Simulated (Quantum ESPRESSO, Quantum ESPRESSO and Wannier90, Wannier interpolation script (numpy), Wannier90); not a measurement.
**Strain and the Hall conductivities of Mo**

Aim: follow the Hall conductivities of Mo as the cell is strained.

Method: PBE, plane waves, spinors with spin–orbit coupling; Wannier interpolation, in Quantum ESPRESSO and Wannier90.

This is a report of a sequence of runs, with most program output left out.

## Step 1: The starting structure

It takes space group Im-3m (No. 229, cubic). The conventional cell has a = 3.147 Å, b = 3.147 Å, c = 3.147 Å, α = 90.00°, β = 90.00°, γ = 90.00°. Nearest to Mo lie 8 Mo at 2.73 Å.

Coordinates:

```cif
data_structure
_symmetry_space_group_name_H-M 'P 1'
_symmetry_Int_Tables_number 1
_cell_length_a 2.7252
_cell_length_b 2.7252
_cell_length_c 2.7252
_cell_angle_alpha 109.471
_cell_angle_beta 109.471
_cell_angle_gamma 109.471
_cell_volume 15.58
loop_
_atom_site_label
_atom_site_type_symbol
_atom_site_fract_x
_atom_site_fract_y
_atom_site_fract_z
_atom_site_occupancy
Mo1 Mo 0.00000 0.00000 0.00000 1
```

The cell is taken from the Crystallography Open Database. 

## Step 2: The state with spin–orbit coupling, Quantum ESPRESSO

Without spin–orbit coupling the spin Hall conductivity of a non-magnetic crystal vanishes, so the run uses two-component states. It also sets the energy scale for the windows of the Wannier step.

Contents of scf.in:

```
&control
  calculation = 'scf', prefix = 'w', outdir = './tmp', pseudo_dir = './pseudo'
/
&system
  ibrav = 0, nat = 1, ntyp = 1
  ecutwfc = 68
  occupations = 'smearing', smearing = 'fd', degauss = 0.003675
  nbnd = 29
  noncolin = .true., lspinorb = .true.
/
&electrons
  conv_thr = 1e-09, mixing_beta = 0.4, mixing_mode = 'plain', electron_maxstep = 100
/
CELL_PARAMETERS angstrom
 -1.57341500 1.57341500 1.57341500
 1.57341500 -1.57341500 1.57341500
 1.57341500 1.57341500 -1.57341500
ATOMIC_SPECIES
 Mo 1.0 Mo.upf
ATOMIC_POSITIONS crystal
 Mo 0.00000000 0.00000000 0.00000000
K_POINTS automatic
 9 9 9 0 0 0
```

Launch:

```
$ OMP_NUM_THREADS=1 mpirun -n 4 pw.x -nk 4 -in scf.in > scf.out
```

Run time: 8.5 s. Hardware: 4 MPI ranks of Intel Xeon Platinum 8375C at 2.90GHz (Ice Lake), shared host.

Numbers from this step:

```
Fermi energy : 21.43 eV
```

The run, held to time reversal, converged; its Fermi energy lies at 21.43 eV on this program's zero.

## Step 3: Non-self-consistent run

This interface needs every point of a uniform mesh, without symmetry, and many empty states for the outer window.

Contents of nscf.in:

```
&control
  calculation = 'nscf', prefix = 'w', outdir = './tmp', pseudo_dir = './pseudo', verbosity = 'low'
/
&system
  ibrav = 0, nat = 1, ntyp = 1
  ecutwfc = 68
  occupations = 'smearing', smearing = 'fd', degauss = 0.003675
  nbnd = 46
  noncolin = .true., lspinorb = .true.
  nosym = .true., noinv = .true.
/
&electrons
  conv_thr = 1e-09, mixing_beta = 0.4, mixing_mode = 'plain', electron_maxstep = 100, diago_full_acc = .true.
/
CELL_PARAMETERS angstrom
 -1.57341500 1.57341500 1.57341500
 1.57341500 -1.57341500 1.57341500
 1.57341500 1.57341500 -1.57341500
ATOMIC_SPECIES
 Mo 1.0 Mo.upf
ATOMIC_POSITIONS crystal
 Mo 0.00000000 0.00000000 0.00000000
K_POINTS crystal
216
 0.0000000000 0.0000000000 0.0000000000 0.00462963
 0.0000000000 0.0000000000 0.1666666667 0.00462963
 0.0000000000 0.0000000000 0.3333333333 0.00462963
 ... (the rest of the uniform mesh)
```

Launch:

```
$ OMP_NUM_THREADS=1 mpirun -n 4 pw.x -nk 4 -in nscf.in > nscf.out
```

Wall time 54 s (4 MPI ranks).

## Step 4: Overlaps, projections and spin matrices

Overlaps between neighbouring points give spreads and the position operator; the spin matrices serve the spin current.

Contents of pw2wan.in:

```
&inputpp
  outdir = './tmp', prefix = 'w', seedname = 'w'
  write_mmn = .true., write_amn = .true., write_spn = .true., spn_formatted = .true.
/
```

Launch:

```
$ OMP_NUM_THREADS=1 mpirun -n 4 pw2wannier90.x -in pw2wan.in > pw2wannier90.out
```

Wall time 24 s (4 MPI ranks).

## Step 5: Wannier90

The subspace is chosen for smoothness across the zone with the frozen states kept; with no localisation steps the functions are the projections of the trial orbitals on that subspace.

Contents of w.win:

```
num_wann = 18
num_bands = 38
exclude_bands = 1-8
dis_win_max = 62.33
dis_froz_max = 24.43
dis_num_iter = 40
dis_conv_tol = 1e-7
dis_mix_ratio = 0.8
num_iter = 0
conv_tol = 1e-6
conv_window = 4
num_print_cycles = 50
guiding_centres = true
spinors = true
spn_formatted = true
write_u_matrices = true
begin projections
f=0.000000,0.000000,0.000000:s;p;d
end projections
begin unit_cell_cart
ang
 -1.57341500 1.57341500 1.57341500
 1.57341500 -1.57341500 1.57341500
 1.57341500 1.57341500 -1.57341500
end unit_cell_cart
begin atoms_frac
Mo 0.00000000 0.00000000 0.00000000
end atoms_frac
mp_grid = 6 6 6
begin kpoints
 0.0000000000 0.0000000000 0.0000000000
 0.0000000000 0.0000000000 0.1666666667
 0.0000000000 0.0000000000 0.3333333333
 ... (the rest of the uniform mesh)
end kpoints
```

Launch:

```
$ OMP_NUM_THREADS=1 mpirun -n 4 wannier90.x w > wannier90.out
```

Wannier90's subspace iteration was stopped at its cap, which is common practice; the check of the interpolation is the first test of the model.

Numbers from this step:

* gauge-invariant spread: 16.47 Å²
* diagonal spread: 2.89e-4 Å²
* off-diagonal spread: 11.33 Å²
* total spread: 27.80 Å²

Interpolated by postw90 (geninterp) along a path through the zone, the model misses the run's bands near the Fermi energy by 9.4 meV r.m.s. (43 meV at most).

## Step 6: Berry-phase sums

The spin Berry curvature peaks sharply where spin–orbit coupling splits states near the Fermi energy, so the sum is repeated on finer meshes, and a temperature smooths the occupation step.

A script takes Wannier90's subspace and gauge as they are, with no iterations of its own, and reads the exact spin matrices. Pairs of states closer than 0.02 eV are damped in the spin and orbital sums (the key broadening serves the optics alone). Meshes are rounded to multiples of the Wannier mesh, and the results are averaged over the point group, which imposes its zeros and equalities. The key l_leaves_out drops the listed p shells from the orbital operator. 

Contents of berry.in:

```
seed = w
model = wannier90
reduce_mesh = true
fermi_energy = 21.43306
temperature = 300
threads = 4
electrons = 6
meshes = 42 42 42  96 96 96  144 144 144
outer_window = 14.02 62.33
frozen_window = 14.02 24.43
l_leaves_out = 2  # p shells of the metals
broadening = 0.05
```

Launch:

```
$ python berry.py berry.in
```

It took 38 s on 4 threads; peak memory 0.33 GiB.

Counting electrons on the dense mesh moves the Fermi energy by +50 meV from the typed one; the mesh and smearing of the self-consistent run and the miss of the model all enter. All sums of the script use the moved value.

The model follows the run's bands within 1.5 eV of the Fermi energy to 9.4 meV r.m.s. and 43 meV at worst, inside the 50 and 400 meV that were set as limits.

On the meshes from coarse to fine the spin Hall component z:xy at 300 K reads -260, -262 and -263 (hbar/e) S/cm. The last step changes it by under 1 %, so at the Fermi energy the sum has settled for this model.

T = 300 K, mesh [144, 144, 144]. Table of spin Hall conductivity, z:xy = x:yz = y:zx by shift of the Fermi energy, zero at the neutral filling:

shift of the Fermi energy (eV), spin Hall conductivity, z:xy = x:yz = y:zx ((hbar/e) S/cm) and a bar from the least value:
```
    -1.50       -287 ######
    -1.35       -334 ####
    -1.20       -383 ##
    -1.05       -414 
    -0.95       -393 #
    -0.80       -364 ###
    -0.65       -343 ####
    -0.50       -317 #####
    -0.35       -292 ######
    -0.20       -277 #######
    -0.05       -266 ########
     0.00       -263 ########
     0.05       -260 ########
     0.20       -249 ########
     0.35       -234 #########
     0.50       -223 ##########
     0.65       -214 ##########
     0.80       -206 ###########
     0.95       -194 ###########
     1.05       -182 ############
     1.20       -179 ############
     1.35        -16 ####################
     1.50        176 ##############################
```

## Step 7: The state with spin–orbit coupling, Quantum ESPRESSO

The cell is changed (volume strain -0.060, counted from the unstrained cell), and the chain is run anew.

The cell differs from the one that the last finished run ended in (a 2.725 → 2.670 Å, b 2.725 → 2.670 Å, c 2.725 → 2.670 Å).

scf.in: that of step 2 with these lines changed.

```diff
@@ -14,5 +14,5 @@
 CELL_PARAMETERS angstrom
- -1.57341500 1.57341500 1.57341500
- 1.57341500 -1.57341500 1.57341500
- 1.57341500 1.57341500 -1.57341500
+ -1.54129548 1.54129548 1.54129548
+ 1.54129548 -1.54129548 1.54129548
+ 1.54129548 1.54129548 -1.54129548
 ATOMIC_SPECIES
@@ -22,2 +22,2 @@
 K_POINTS automatic
- 9 9 9 0 0 0
+ 10 10 10 0 0 0
```

Launch:

```
$ OMP_NUM_THREADS=1 mpirun -n 4 pw.x -nk 4 -in scf.in > scf.out
```

Elapsed: 9.5 s, on 4 MPI ranks; 37 s of CPU time.

Read from the output:

| Item | Value |
| --- | --- |
| Fermi energy | 23.19 eV |

The run, held to time reversal, converged; its Fermi energy lies at 23.19 eV on this program's zero.

## Step 8: Wannier90

Wannier90 is run for this member, with no localisation steps.

w.win: that of step 5 with these lines changed.

```diff
@@ -3,4 +3,4 @@
 exclude_bands = 1-8
-dis_win_max = 62.33
-dis_froz_max = 24.43
+dis_win_max = 65.17
+dis_froz_max = 26.19
 dis_num_iter = 40
@@ -21,5 +21,5 @@
 ang
- -1.57341500 1.57341500 1.57341500
- 1.57341500 -1.57341500 1.57341500
- 1.57341500 1.57341500 -1.57341500
+ -1.54129548 1.54129548 1.54129548
+ 1.54129548 -1.54129548 1.54129548
+ 1.54129548 1.54129548 -1.54129548
 end unit_cell_cart
```

Launch:

```
$ OMP_NUM_THREADS=1 mpirun -n 4 wannier90.x w > wannier90.out
```

Wannier90's subspace iteration was stopped at its cap, which is common practice; the check of the interpolation is the first test of the model.

Numbers from this step:

```
gauge-invariant spread : 16.33 Å²
diagonal spread        : 3.37e-4 Å²
off-diagonal spread    : 11.27 Å²
total spread           : 27.60 Å²
```

Interpolated by postw90 (geninterp) along a path through the zone, the model misses the run's bands near the Fermi energy by 14 meV r.m.s. (48 meV at most).

## Step 9: Interpolation on dense meshes

The same sums are made on Wannier90's model.

Contents of berry.in:

```
seed = w
model = wannier90
reduce_mesh = true
fermi_energy = 23.18904
temperature = 300
threads = 4
electrons = 6
meshes = 48 48 48  96 96 96  144 144 144
outer_window = 15.42 65.17
frozen_window = 15.42 26.19
l_leaves_out = 2  # p shells of the metals
broadening = 0.05
```

Launch:

```
$ python berry.py berry.in
```

Elapsed: 41 s, on 4 threads; peak memory 0.34 GiB; 2.6 min of CPU time.

Counting electrons on the dense mesh moves the Fermi energy by -93 meV from the typed one; the mesh and smearing of the self-consistent run and the miss of the model all enter. All sums of the script use the moved value.

The model follows the run's bands within 1.5 eV of the Fermi energy to 14 meV r.m.s. and 48 meV at worst, inside the 50 and 400 meV that were set as limits.

On the meshes from coarse to fine the spin Hall component z:xy at 300 K reads -260, -257 and -258 (hbar/e) S/cm. The last step changes it by under 1 %, so at the Fermi energy the sum has settled for this model.

## Step 10: The other members

The remaining members follow the same steps, on meshes that follow the cell. Their meshes and the values on the three meshes of the zone sum are listed; a run whose values don't stand shows the reason.

| run | SCF mesh | Wannier mesh | finest sum | spin Hall value on the three meshes |
| --- | --- | --- | --- | --- |
| volume strain -0.030 | 9×9×9 | 6×6×6 | 144×144×144 | -258, -258, -260 |
| volume strain +0.030 | 9×9×9 | 6×6×6 | 138×138×138 | -265, -267, -267 |
| volume strain +0.060 | 9×9×9 | 6×6×6 | 138×138×138 | -270, -271, -272 |

## Step 11: The runs together

| run | spin Hall conductivity ((hbar/e) S/cm) | miss along the path near the Fermi energy, r.m.s. (eV) |
| --- | --- | --- |
| unstrained | -263 | 0.0094 |
| volume strain -0.060 | -258 | 0.014 |
| volume strain -0.030 | -260 | 0.0104 |
| volume strain +0.030 | -267 | 0.0087 |
| volume strain +0.060 | -272 | 0.0091 |

The runs together, line z:xy. Table of spin Hall conductivity, z:xy by shift of the Fermi energy, zero at the neutral filling; values in (hbar/e) S/cm:

| shift of the Fermi energy (eV) | unstrained | volume strain -0.060 | volume strain -0.030 | volume strain +0.030 | volume strain +0.060 |
| --- | --- | --- | --- | --- | --- |
| -1.50 | -287 | -328 | -364 | -195 | -152 |
| -1.40 | -357 | -336 | -329 | -344 | -248 |
| -1.25 | -354 | -407 | -387 | -339 | -350 |
| -1.15 | -407 | -399 | -414 | -384 | -356 |
| -1.00 | -404 | -369 | -386 | -421 | -427 |
| -0.90 | -382 | -353 | -367 | -399 | -416 |
| -0.80 | -364 | -339 | -351 | -377 | -393 |
| -0.65 | -343 | -320 | -332 | -353 | -365 |
| -0.55 | -327 | -302 | -315 | -339 | -350 |
| -0.40 | -299 | -283 | -290 | -309 | -321 |
| -0.30 | -286 | -275 | -280 | -294 | -302 |
| -0.20 | -277 | -268 | -272 | -283 | -290 |
| -0.05 | -266 | -260 | -262 | -271 | -276 |
| 0.00 | -263 | -258 | -260 | -267 | -272 |
| 0.05 | -260 | -256 | -257 | -264 | -268 |
| 0.20 | -249 | -248 | -248 | -252 | -255 |
| 0.30 | -239 | -240 | -238 | -240 | -242 |
| 0.40 | -230 | -233 | -230 | -230 | -231 |
| 0.55 | -220 | -225 | -221 | -219 | -218 |
| 0.65 | -214 | -220 | -216 | -212 | -211 |
| 0.80 | -206 | -214 | -209 | -203 | -200 |
| 0.90 | -200 | -210 | -203 | -194 | -191 |
| 1.00 | -190 | -206 | -193 | -181 | -176 |
| 1.15 | -183 | -189 | -182 | -177 | -169 |
| 1.25 | -157 | -192 | -177 | -122 | -70.7 |
| 1.40 | 93.2 | -67.6 | 14.8 | 167 | 201 |
| 1.50 | 176 | 128 | 166 | 175 | 167 |

The three components z:xy, x:yz and y:zx, in (ħ/e) S/cm:

| run | z:xy | x:yz | y:zx |
| --- | --- | --- | --- |
| unstrained | -263 | -263 | -263 |
| volume strain -0.060 | -258 | -258 | -258 |
| volume strain -0.030 | -260 | -260 | -260 |
| volume strain +0.030 | -267 | -267 | -267 |
| volume strain +0.060 | -272 | -272 | -272 |

## Step 12: A law for the trend

If no state crosses the Fermi energy abruptly, the value should move smoothly with the strain ε, and a parabola σ = c0 + c1 ε + c2 ε² should hold the slope and its change. Runs flagged as in doubt, or whose last mesh step exceeds 10 %, are not used. The run “volume strain -0.030” is left out of the fit.

| ε | computed ((hbar/e) S/cm) | fit | residual |
| --- | --- | --- | --- |
| -0.060 | -258 | -258 | 0 |
| 0.000 | -263 | -263 | 0 |
| 0.030 | -267 | -267 | 0 |
| 0.060 | -272 | -272 | 0 |

Least squares gives c0 = -263, c1 = -116.7 and c2 = -555.6 (hbar/e) S/cm, with an r.m.s. residual of 0.0015. At ε = -0.030 the fit gives (-263) + (-116.7) × (-0.030) + (-555.6) × (-0.030)² = -260, and the run left out has -260.

## Step 13: Outcome

- spin Hall conductivity z:xy, unstrained: -263 (hbar/e) S/cm
- spin Hall conductivity z:xy, volume strain -0.060: -258 (hbar/e) S/cm
- spin Hall conductivity z:xy, volume strain -0.030: -260 (hbar/e) S/cm
- spin Hall conductivity z:xy, volume strain +0.030: -267 (hbar/e) S/cm
- spin Hall conductivity z:xy, volume strain +0.060: -272 (hbar/e) S/cm

**Reading.** The three components, equal by symmetry, span -272 to -258 (ħ/e) S/cm over the 5 runs whose values stand. The fit misses the run left out by 0 (hbar/e) S/cm, against a spread of 14 over the series. All runs share the errors of the recipe, which such a test can't show. Only the intrinsic part is computed; wherever there are carriers, scattering adds side-jump and skew parts of either sign.

[Logs and program files are shortened in this print: banners, set-up blocks, solver, clock and traceback lines can be left out without a mark of their own.]

[Logs are printed without paths, hosts, clocks, repeated set-up lines and the standing remarks that a program may print on its own settings, such as how far it seeks lower states.]

[Hosts, paths, dates, database ids (printed as entryN), source tags and the programs' standing remarks are cut or masked in the printed files.]

[Where a cell is said to come from a database of computed structures, the database is the Materials Project.]

[Lattice constants of own cells that a recipe calls measured were typed without a cited source.]

[This study's Quantum ESPRESSO runs used version 7.5.]
